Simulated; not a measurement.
# Charge state +3 of V_N in AlN (F-43m)

How does the lattice of AlN (F-43m) respond to V_N at charge +3, and which states lie at the filling edge? The model is a cell of 54 host atoms with 1 N taken out.

Main program and level: unnamed code; plane-wave PAW DFT, r2SCAN; relaxation and single points of a defect supercell at fixed charge in a uniform background.

### 1. Set-up

The cell holds 53 atoms: 27 Al and 26 N. Its edges and angles: a = 9.270 Å, b = 9.270 Å, c = 9.270 Å, α = 60.0°, β = 60.0°, γ = 60.0°. It derives from AlN (space group F-43m). Nearest the centre at fractional (0.417, 0.417, 0.417): Al27 at 1.89 Å, Al44 at 1.89 Å, Al28 at 1.89 Å, Al32 at 1.89 Å, N16 at 3.09 Å, N26 at 3.09 Å, N45 at 3.09 Å, N12 at 3.09 Å. The cell carries charge +3.

As a file:

```xyz
53
Lattice="0.0000 6.5546 6.5546 6.5546 0.0000 6.5546 6.5546 6.5546 0.0000" Properties=species:S:1:pos:R:3 pbc="T T T"
Al    0.0000    0.0000    0.0000
N     1.0924    1.0924    1.0924
Al    2.1849    2.1849    0.0000
N     3.2773    3.2773    1.0924
Al    4.3698    4.3698    0.0000
N     5.4622    5.4622    1.0924
Al    2.1849    0.0000    2.1849
N     3.2773    1.0924    3.2773
Al    4.3698    2.1849    2.1849
N     5.4622    3.2773    3.2773
Al    6.5546    4.3698    2.1849
N     7.6471    5.4622    3.2773
Al    4.3698    0.0000    4.3698
N     5.4622    1.0924    5.4622
Al    6.5546    2.1849    4.3698
N     7.6471    3.2773    5.4622
Al    8.7395    4.3698    4.3698
N     9.8320    5.4622    5.4622
Al    0.0000    2.1849    2.1849
N     1.0924    3.2773    3.2773
Al    2.1849    4.3698    2.1849
N     3.2773    5.4622    3.2773
Al    4.3698    6.5546    2.1849
N     5.4622    7.6471    3.2773
Al    2.1849    2.1849    4.3698
N     3.2773    3.2773    5.4622
Al    4.3698    4.3698    4.3698
Al    6.5546    6.5546    4.3698
N     7.6471    7.6471    5.4622
Al    4.3698    2.1849    6.5546
N     5.4622    3.2773    7.6471
Al    6.5546    4.3698    6.5546
N     7.6471    5.4622    7.6471
Al    8.7395    6.5546    6.5546
N     9.8320    7.6471    7.6471
Al    0.0000    4.3698    4.3698
N     1.0924    5.4622    5.4622
Al    2.1849    6.5546    4.3698
N     3.2773    7.6471    5.4622
Al    4.3698    8.7395    4.3698
N     5.4622    9.8320    5.4622
Al    2.1849    4.3698    6.5546
N     3.2773    5.4622    7.6471
Al    4.3698    6.5546    6.5546
N     5.4622    7.6471    7.6471
Al    6.5546    8.7395    6.5546
N     7.6471    9.8320    7.6471
Al    4.3698    4.3698    8.7395
N     5.4622    5.4622    9.8320
Al    6.5546    6.5546    8.7395
N     7.6471    7.6471    9.8320
Al    8.7395    8.7395    8.7395
N     9.8320    9.8320    9.8320
```

Known beforehand: the electronic dielectric constant, 4.64, and the static one, 8.52, computed on the host (DFPT, PBEsol, on the r2SCAN cell), and a cell off the functional's own equilibrium shifts the ionic part.

The cell's shortest repeat is 9.3 Å.

### 2. Relaxing the atoms, r2SCAN

Each atom starts 0.05 Å or so off its site in a random direction: a symmetric start keeps its symmetry, and would miss off-centre moves and Jahn–Teller distortions. Forces are taken at one point at (¼, ¼, ¼). The cell holds 3 electrons fewer than the neutral one, with a uniform background that keeps it neutral on the whole.

qp3.relax/input.yaml

```yaml
crystal:
  lattice:
    - [0.0, 2.18487925, 2.18487925]
    - [2.18487925, 0.0, 2.18487925]
    - [2.18487925, 2.18487925, 0.0]
  atoms:
    - { symbol: Al, position: [0.0, 0.0, 0.0] }
    - { symbol: "N", position: [0.25, 0.25, 0.25] }
  supercell: [3, 3, 3]
  defects: [{ vacancy: 27 }]
total_charge: 3
basis:
  ecutwfc: 500
  xc_grid: 2
hamiltonian:
  xc: r2scan
kpoints:
  mp_grid: { grid: [1, 1, 1], shift: [0.25, 0.25, 0.25] }
scf:
  occupations: { method: fixed }
  max_iter: 60
output:
  forces: true
  charged_corrections: { epsilon: 4.64, static_epsilon: 8.52 }
relax:
  f_tol: 0.02
  max_steps: 80
  random_displacement: { amplitude: 0.05, seed: 1739 }
checkpoint:
  write: "../qp3.relax.run"
  compress: false
  write_wavefunctions: true
  write_every: 100000
```

Started as:

```sh
dft run input.yaml --threads 4 --pin off --max-ram 7536MiB --backend cpu --events-out ev --progress --plain --runs-dir out
```

Numbers of over 12 decimals in the logs are rounded to 6 here.

Output:

```text
[... repeated set-up lines and file paths are left out, and long positions are rounded to six places ...]
Engine: dft, aarch64-unknown-linux-gnu
Pseudopotentials: kind: paw
Pseudopotential: Al, paw, valence charge 3, recommended cutoff 500 eV (meta_gga), Al.paw
Pseudopotential: N, paw, valence charge 5, recommended cutoff 500 eV (meta_gga), N.paw
Functional definition: r2SCAN
  parameter k0 = 0.174
  parameter k1 = 0.065
  parameter a1 = 4.9479
  exchange = r2scan_x(k0 = k0, k1 = k1, a1 = a1)
  correlation = r2scan_c
Crystal: 53 atoms, lattice volume = 563.217 Å³
Basis set: ecut = 500 eV, 14331 PW (Γ), exchange–correlation on 144×144×144 points (8 copies of the dense FFT grid, shifted against one another)
Bands: 157, of which v1, the nominal top of the filled ones, is band 104 counted from 1 (103 counted from 0)
Symmetry: 1 space group operations
k-points: 1
Non-local potential: Al, projectors of the file, l = 0: 2, l = 1: 2, l = 2: 1
Non-local potential: N, projectors of the file, l = 0: 2, l = 1: 2, l = 2: 1
PAW form: soft (Blöchl's): semilocal exchange-correlation on the pseudo side does not see the compensation charge
PAW frozen core: Al, regenerated for the run's functional (the file was generated under x = pbe(κ = 0.804, μ = 0.219515), c = pbe(β = 0.066725))
PAW frozen core: N, regenerated for the run's functional (the file was generated under x = pbe(κ = 0.804, μ = 0.219515), c = pbe(β = 0.066725))
PAW one-centre angular grid: Al, 302 points (default); XC on 160 Gauss nodes
PAW one-centre angular grid: N, 302 points (default); XC on 160 Gauss nodes
Initial density: superposition of atomic densities (neutral atoms scaled as one to the charged cell's electrons: chi_scale 0, normalization atom), corrected by the library's trained network
Initial wavefunctions: pseudopotential atomic-orbital guess
Functional: x = r2scan, c = r2scan; τ floored in thin density (d = 2e-4 eV/Å³)
SCF iter   1: F=—  HF=-24698.147302 eV  |F-HF|=—  |Δ(HF+E_count)|=         —  Δρ=3.15e-2  dr2=1.55e1  dr2_τ=5.32e0  ethr=1.77e-3  ⟨swp⟩=5.0  Hψ=548  notcnv=0  defer=50
preconditioner: auto → Resta (q_TF=auto, 2.311 Å⁻¹)  ε∞=3.6  [insulator: Δε(μ)=0.883 eV  Ē_g=14.078 eV  n_scr=112 (ndim 8)  ℏωp=22.6 eV  f_vac=0.000  ε∞_Penn≈3.6]
SCF iter   2: F=—  HF=-24697.221054 eV  |F-HF|=—  |Δ(HF+E_count)|=   9.26e-1  Δρ=1.62e-2  dr2=2.67e0  dr2_τ=2.94e-1  ethr=1.77e-3  ⟨swp⟩=3.0  Hψ=267  notcnv=0  defer=51
SCF iter   3: F=—  HF=-24697.129137 eV  |F-HF|=—  |Δ(HF+E_count)|=   9.19e-2  Δρ=1.40e-2  dr2=1.90e0  dr2_τ=1.14e-1  ethr=1.28e-3  ⟨swp⟩=2.0  Hψ=148  notcnv=0  defer=51
SCF iter   4: F=—  HF=-24697.009705 eV  |F-HF|=—  |Δ(HF+E_count)|=   1.19e-1  Δρ=8.83e-3  dr2=6.82e-1  dr2_τ=4.20e-2  ethr=9.13e-4  ⟨swp⟩=2.0  Hψ=166  notcnv=0  defer=49
SCF iter   5: F=—  HF=-24696.967780 eV  |F-HF|=—  |Δ(HF+E_count)|=   4.19e-2  Δρ=4.29e-3  dr2=1.11e-1  dr2_τ=9.66e-3  ethr=3.28e-4  ⟨swp⟩=2.0  Hψ=110  notcnv=0  defer=51
SCF iter   6: F=—  HF=-24696.962111 eV  |F-HF|=—  |Δ(HF+E_count)|=   5.67e-3  Δρ=2.92e-3  dr2=6.50e-2  dr2_τ=5.21e-3  ethr=5.32e-5  ⟨swp⟩=3.0  Hψ=198  notcnv=0  defer=51
SCF iter   7: F=—  HF=-24696.959097 eV  |F-HF|=—  |Δ(HF+E_count)|=   3.01e-3  Δρ=1.60e-3  dr2=3.08e-2  dr2_τ=1.56e-3  ethr=3.12e-5  ⟨swp⟩=2.0  Hψ=110  notcnv=0  defer=51
SCF iter   8: F=—  HF=-24696.957992 eV  |F-HF|=—  |Δ(HF+E_count)|=   1.10e-3  Δρ=9.00e-4  dr2=7.24e-3  dr2_τ=4.12e-4  ethr=1.48e-5  ⟨swp⟩=2.0  Hψ=109  notcnv=0  defer=51
SCF iter   9: F=—  HF=-24696.957672 eV  |F-HF|=—  |Δ(HF+E_count)|=   3.20e-4  Δρ=5.27e-4  dr2=3.86e-3  dr2_τ=1.34e-4  ethr=3.48e-6  ⟨swp⟩=2.0  Hψ=158  notcnv=0  defer=49
SCF iter  10: F=—  HF=-24696.957566 eV  |F-HF|=—  |Δ(HF+E_count)|=   1.05e-4  Δρ=3.23e-4  dr2=1.45e-3  dr2_τ=1.94e-5  ethr=1.85e-6  ⟨swp⟩=1.0  Hψ=108  notcnv=0  defer=51
SCF iter  11: F=—  HF=-24696.957561 eV  |F-HF|=—  |Δ(HF+E_count)|=   5.44e-6  Δρ=1.14e-4  dr2=1.07e-4  dr2_τ=4.18e-6  ethr=6.99e-7  ⟨swp⟩=1.0  Hψ=108  notcnv=0  defer=51
SCF iter  12: F=—  HF=-24696.957587 eV  |F-HF|=—  |Δ(HF+E_count)|=   2.58e-5  Δρ=8.14e-5  dr2=5.87e-5  dr2_τ=2.91e-6  ethr=5.12e-8  ⟨swp⟩=2.0  Hψ=185  notcnv=0  defer=51
SCF iter  13: F=—  HF=-24696.957591 eV  |F-HF|=—  |Δ(HF+E_count)|=   3.76e-6  Δρ=6.11e-5  dr2=3.42e-5  dr2_τ=1.75e-6  ethr=2.82e-8  ⟨swp⟩=2.0  Hψ=109  notcnv=0  defer=51
SCF iter  14: F=-24696.957588 eV  HF=-24696.957590 eV  |F-HF|=2.23e-6  |Δ(HF+E_count)|=   7.10e-7  Δρ=2.16e-5  dr2=3.71e-6  dr2_τ=1.16e-7  ethr=4.81e-9  ⟨swp⟩=2.0  Hψ=367  notcnv=0
SCF 1 converged in 14 iterations: F = -24696.957588 eV  dr2 = 3.71e-6
  greatest PAW one-centre occupation: 0.797 electrons in one spin orbital (limit 2), on the N atom at site 15 (counted from 0), in its partial waves of l = 0
relax step   1: F+E_penalty+E_count = -24696.95758767 eV  Δ(F+E_penalty+E_count) = +0.000e0 eV  max|allowed force component| = 1.952e0 eV/Å  Δτ_max = 0.0000 Å  (14 SCF iters, dr2 threshold 1.00e-5 eV, accepted)
[... the SCF cycles and remarks between the steps are left out from here to the last step ...]
relax step   2: F+E_penalty+E_count = -24698.31408560 eV  Δ(F+E_penalty+E_count) = -1.356e0 eV  max|allowed force component| = 1.649e0 eV/Å  Δτ_max = 0.1137 Å  (19 SCF iters, dr2 threshold 1.00e-4 eV, accepted)
relax step   3: F+E_penalty+E_count = -24699.89782409 eV  Δ(F+E_penalty+E_count) = -1.584e0 eV  max|allowed force component| = 1.072e0 eV/Å  Δτ_max = 0.1948 Å  (7 SCF iters, dr2 threshold 1.00e-4 eV, accepted)
relax step   4: F+E_penalty+E_count = -24700.12600838 eV  Δ(F+E_penalty+E_count) = -2.282e-1 eV  max|allowed force component| = 5.304e-1 eV/Å  Δτ_max = 0.1310 Å  (5 SCF iters, dr2 threshold 1.00e-4 eV, accepted)
relax step   5: F+E_penalty+E_count = -24700.20995757 eV  Δ(F+E_penalty+E_count) = -8.395e-2 eV  max|allowed force component| = 1.169e-1 eV/Å  Δτ_max = 0.0338 Å  (4 SCF iters, dr2 threshold 6.89e-5 eV, accepted)
relax step   6: F+E_penalty+E_count = -24700.21302088 eV  Δ(F+E_penalty+E_count) = -3.063e-3 eV  max|allowed force component| = 5.425e-2 eV/Å  Δτ_max = 0.0195 Å  (5 SCF iters, dr2 threshold 8.55e-7 eV, accepted)
relax step   7: F+E_penalty+E_count = -24700.21169061 eV  Δ(F+E_penalty+E_count) = +1.330e-3 eV  max|allowed force component| = 7.646e-2 eV/Å  Δτ_max = 0.0053 Å  (6 SCF iters, rejected (line search))
SCF iter   1: F=—  HF=-24700.214119 eV  |F-HF|=—  |Δ(HF+E_count)|=         —  Δρ=3.38e-4  dr2=6.82e-4  dr2_τ=1.58e-3  ethr=3.03e-6  ⟨swp⟩=4.0  Hψ=312  notcnv=0  defer=51
SCF iter   2: F=—  HF=-24700.213932 eV  |F-HF|=—  |Δ(HF+E_count)|=   1.87e-4  Δρ=1.75e-4  dr2=1.93e-4  dr2_τ=2.42e-6  ethr=3.28e-7  ⟨swp⟩=2.0  Hψ=243  notcnv=0  defer=49
SCF iter   3: F=—  HF=-24700.213868 eV  |F-HF|=—  |Δ(HF+E_count)|=   6.37e-5  Δρ=3.99e-5  dr2=6.67e-6  dr2_τ=1.32e-6  ethr=9.28e-8  ⟨swp⟩=2.0  Hψ=208  notcnv=0  defer=45
SCF iter   4: F=—  HF=-24700.213640 eV  |F-HF|=—  |Δ(HF+E_count)|=   2.28e-4  Δρ=1.53e-5  dr2=1.06e-6  dr2_τ=1.25e-7  ethr=3.21e-9  ⟨swp⟩=2.0  Hψ=216  notcnv=0  defer=45
SCF iter   5: F=—  HF=-24700.213641 eV  |F-HF|=—  |Δ(HF+E_count)|=   2.96e-7  Δρ=6.01e-6  dr2=1.69e-7  dr2_τ=7.84e-9  ethr=5.10e-10  ⟨swp⟩=2.0  Hψ=188  notcnv=0  defer=45
SCF iter   6: F=-24700.213641 eV  HF=-24700.213641 eV  |F-HF|=6.62e-9  |Δ(HF+E_count)|=   2.29e-8  Δρ=2.05e-6  dr2=2.02e-8  dr2_τ=1.97e-9  ethr=4.81e-11  ⟨swp⟩=3.0  Hψ=369  notcnv=0
SCF 8 converged in 6 iterations: F = -24700.213641 eV  dr2 = 2.02e-8
relax step   8: F+E_penalty+E_count = -24700.21364064 eV  Δ(F+E_penalty+E_count) = -6.198e-4 eV  max|allowed force component| = 5.939e-3 eV/Å  Δτ_max = 0.0026 Å  (6 SCF iters, accepted)
NSCF: frozen V_eff on 1 k-points
the band table was solved once a step of the walk had ended and its energy, with any forces and stress, was formed, with the checks that follow a solve (941 applications of the Hamiltonian). They found nothing against the state; [...]
iter 1 solved again at ethr=9.72e-12 eV; its pass at ethr=3.10e-3 eV (dr2=2.02e-8 eV) is discarded
SCF iter   1: F=—  HF=-24700.213641 eV  |F-HF|=—  |Δ(HF+E_count)|=         —  Δρ=2.05e-6  dr2=2.02e-8  dr2_τ=1.97e-9  ethr=9.72e-12  ⟨swp⟩=1.0  Hψ=438  notcnv=0
SCF iter   2: F=-24700.213641 eV  HF=-24700.213641 eV  |F-HF|=1.75e-10  |Δ(HF+E_count)|=   1.54e-9  Δρ=9.75e-7  dr2=4.54e-9  dr2_τ=3.92e-10  ethr=9.69e-12  ⟨swp⟩=3.0  Hψ=343  notcnv=0
SCF 9 converged in 2 iterations: F = -24700.213641 eV  dr2 = 4.54e-9
NSCF: frozen V_eff on 1 k-points
the band table was solved once a step of the walk had ended and its energy, with any forces and stress, was formed, with the checks that follow a solve (634 applications of the Hamiltonian). They found nothing against the state; [...]
SCF converged after 2 iterations
Free energy (F): -24700.213641 eV
Harris-Foulkes:  -24700.213641 eV  (|F-HF|=1.75e-10)
Internal energy: -24700.213641 eV  (E = F + TS)
E sigma→0 (E₀):  -24700.213641 eV
Fermi energy:    6.634560 eV
--- Per-component energies (eV) ---
  E_band       = 273.536666
  E_kinetic    = 4168.403375
  E_local      = -6238.461762  (includes V_loc(G=0)·N_el)
  E_nonlocal   = 1416.559195
  E_hartree    = 2232.846015
  E_xc         = -2579.599291
  E_vxc        = -3090.655254  (∫ρ·V_xc dr)
  E_paw        = -16136.148677  (= ΣΔE_a)
  E_vpaw       = -613.790361  (= ΣTr[D̂ρ^β])
  E_aug_tail   = 0.000424  (compensation charges beyond the density's cutoff)
  E_vtau       = 165.789161  (kinetic-family band-sum trace: ∫τ·v_τ [+ j·A + Jᵃ·Aᵃ] dr)
  E_ewald      = -7561.421322
  E_core_change = -2.391597  (= ΣΔE_core)
  E_smearing   = -0.000000  (= −TS)
  E_closure    = 0.000000  (closes the sum)
  E_deformation_potential = 51.010702  (in the stress; not in F)
  Σ components = -24700.213641   (vs F -24700.213641, Δ=0.00e0)
--- Forces (eV/Å), atoms counted from 1 ---
  atom   1  Al     0.00157158     0.00138456    -0.00083358
  atom   2  N     -0.00220317     0.00014901     0.00087757
  [... 13 atoms left out ...]
  atom  16  N     -0.00334313     0.00098593     0.00410003
  [... 7 atoms left out ...]
  atom  24  N      0.00144413    -0.00070085    -0.00081929
  [... 1 atom left out ...]
  atom  26  N     -0.00161314    -0.00287302     0.00078732
  atom  27  Al    -0.00301080    -0.00213386    -0.00252430
  atom  28  Al     0.00293788     0.00172790     0.00064859
  atom  29  N     -0.00129105    -0.00224323    -0.00122646
  [... 1 atom left out ...]
  atom  31  N      0.00210021    -0.00145950    -0.00197273
  atom  32  Al     0.00054155     0.00153793     0.00294462
  atom  33  N      0.00137640    -0.00375703     0.00022463
  [... 10 atoms left out ...]
  atom  44  Al     0.00016113     0.00306909     0.00225039
  [... 9 atoms left out ...]
  max |Σ_I F_I| component: 6.01e-2 eV/Å
--- Charged-cell corrections in eV (Makov–Payne, q = +3.000 e, ε = 8.520) ---
  F (periodic)     = -24700.213641  (uncorrected; the corrections below are reported, never added to it)
  E_corr1          = +2.659943  (monopole, q²α_M/2εL)
  F Makov-Payne    = -24697.553698  (F + E_corr1; no measured alignment; for a localised charge, not one spread in a band: unchecked)
  no potential alignment in this run, which stands beside a crystal: run the host's input off dft write-host-input, and read the two finished runs by dft place-levels (neither reads a slab, a wire or a sheet, whose cell leaves a vacuum)
--- Band table (eV) ---
  k-point 0: bands = ["-9.0339", "-8.3487", "-8.0536", "-8.0535", [... 149 left out ...] "17.8212", "17.8371", "17.8375", "18.2800"]
--- Relaxed structure (8 steps of the walk, 7 accepted, 0 SCFs on fresh bases) ---
  F+E_penalty+E_count = -24700.21364064 eV   max|allowed force component| = 5.939e-3 eV/Å
  atoms:
    - { symbol: Al, position: [-0.000514, -0.001178, -0.001232] }
    - { symbol: N, position: [0.083843, 0.083186, 0.083131] }
    [... 13 atoms left out ...]
    - { symbol: N, position: [0.082882, 0.748320, 0.417400] }
    [... 7 atoms left out ...]
    - { symbol: N, position: [0.418055, 0.082348, 0.748207] }
    [... 1 atom left out ...]
    - { symbol: N, position: [0.418033, 0.417361, 0.082672] }
    - { symbol: Al, position: [0.316796, 0.316172, 0.316175] }
    - { symbol: Al, position: [0.316896, 0.316291, 0.715873] }
    - { symbol: N, position: [0.418140, 0.417490, 0.748174] }
    [... 1 atom left out ...]
    - { symbol: N, position: [0.418070, 0.748270, 0.082280] }
    - { symbol: Al, position: [0.316842, 0.715928, 0.316232] }
    - { symbol: N, position: [0.418119, 0.748166, 0.417443] }
    [... 10 atoms left out ...]
    - { symbol: Al, position: [0.716527, 0.316302, 0.316233] }
    [... 9 atoms left out ...]
```

The job ended after 76 s (4 threads of Arm Neoverse V1, shared host; peak memory 1.1 GiB).

Step by step:

```
step  energy less that of the first step (eV)  largest force component (eV/Å)
   1                                   0.0000                          1.9520
   2                                  -1.3565                          1.6491
   3                                  -2.9402                          1.0716
   4                                  -3.1684                          0.5304
   5                                  -3.2524                          0.1169
   6                                  -3.2554                          0.0542
   7                                  -3.2541                          0.0765
   8                                  -3.2561                          0.0059
```

Relaxation step 7 was tried and not accepted.

The atoms that moved most (Å, from the sites as typed, ahead of the random displacement, the mean shift of all atoms taken out):

```
atom      dx      dy      dz  length
Al27  -0.220  -0.220  -0.220   0.381
Al32   0.216  -0.219   0.216   0.376
Al28   0.216   0.216  -0.219   0.376
Al44  -0.218   0.216   0.216   0.376
Al15  -0.003  -0.030   0.002   0.030
Al23   0.002  -0.003  -0.030   0.030
Al11  -0.003   0.002  -0.030   0.030
Al30   0.002  -0.029  -0.003   0.030
```

The largest force component ends at 0.0059 eV/Å, within the tolerance of 0.02 eV/Å. The energy fell by 3.26 eV, counted from the randomly displaced start.

The atoms nearest to the centre after the run:

```
atom  distance (Å)
Al28         2.265
Al32         2.265
Al44         2.270
Al27         2.277
 N33         3.083
 N12         3.084
 N29         3.084
 N10         3.084
 N16         3.084
 N24         3.086
 N26         3.086
 N31         3.087
 N45         3.087
 N22         3.087
 N39         3.089
 N43         3.090
```

(Part 1 of 2 ends here.)

[Logs are printed without paths, hosts, clocks, repeated set-up lines and the standing remarks that a program may print on its own settings, such as how far it seeks lower states.]

[Hosts, paths, dates, database ids (printed as entryN), source tags and the programs' standing remarks are cut or masked in the printed files.]

[A defect's name tells the site on which it was built; relaxed atoms can leave that site.]

[For some hosts the program warned that the k-mesh of the response run may be too coarse for force constants and the static dielectric constant; such warnings are not shown here.]
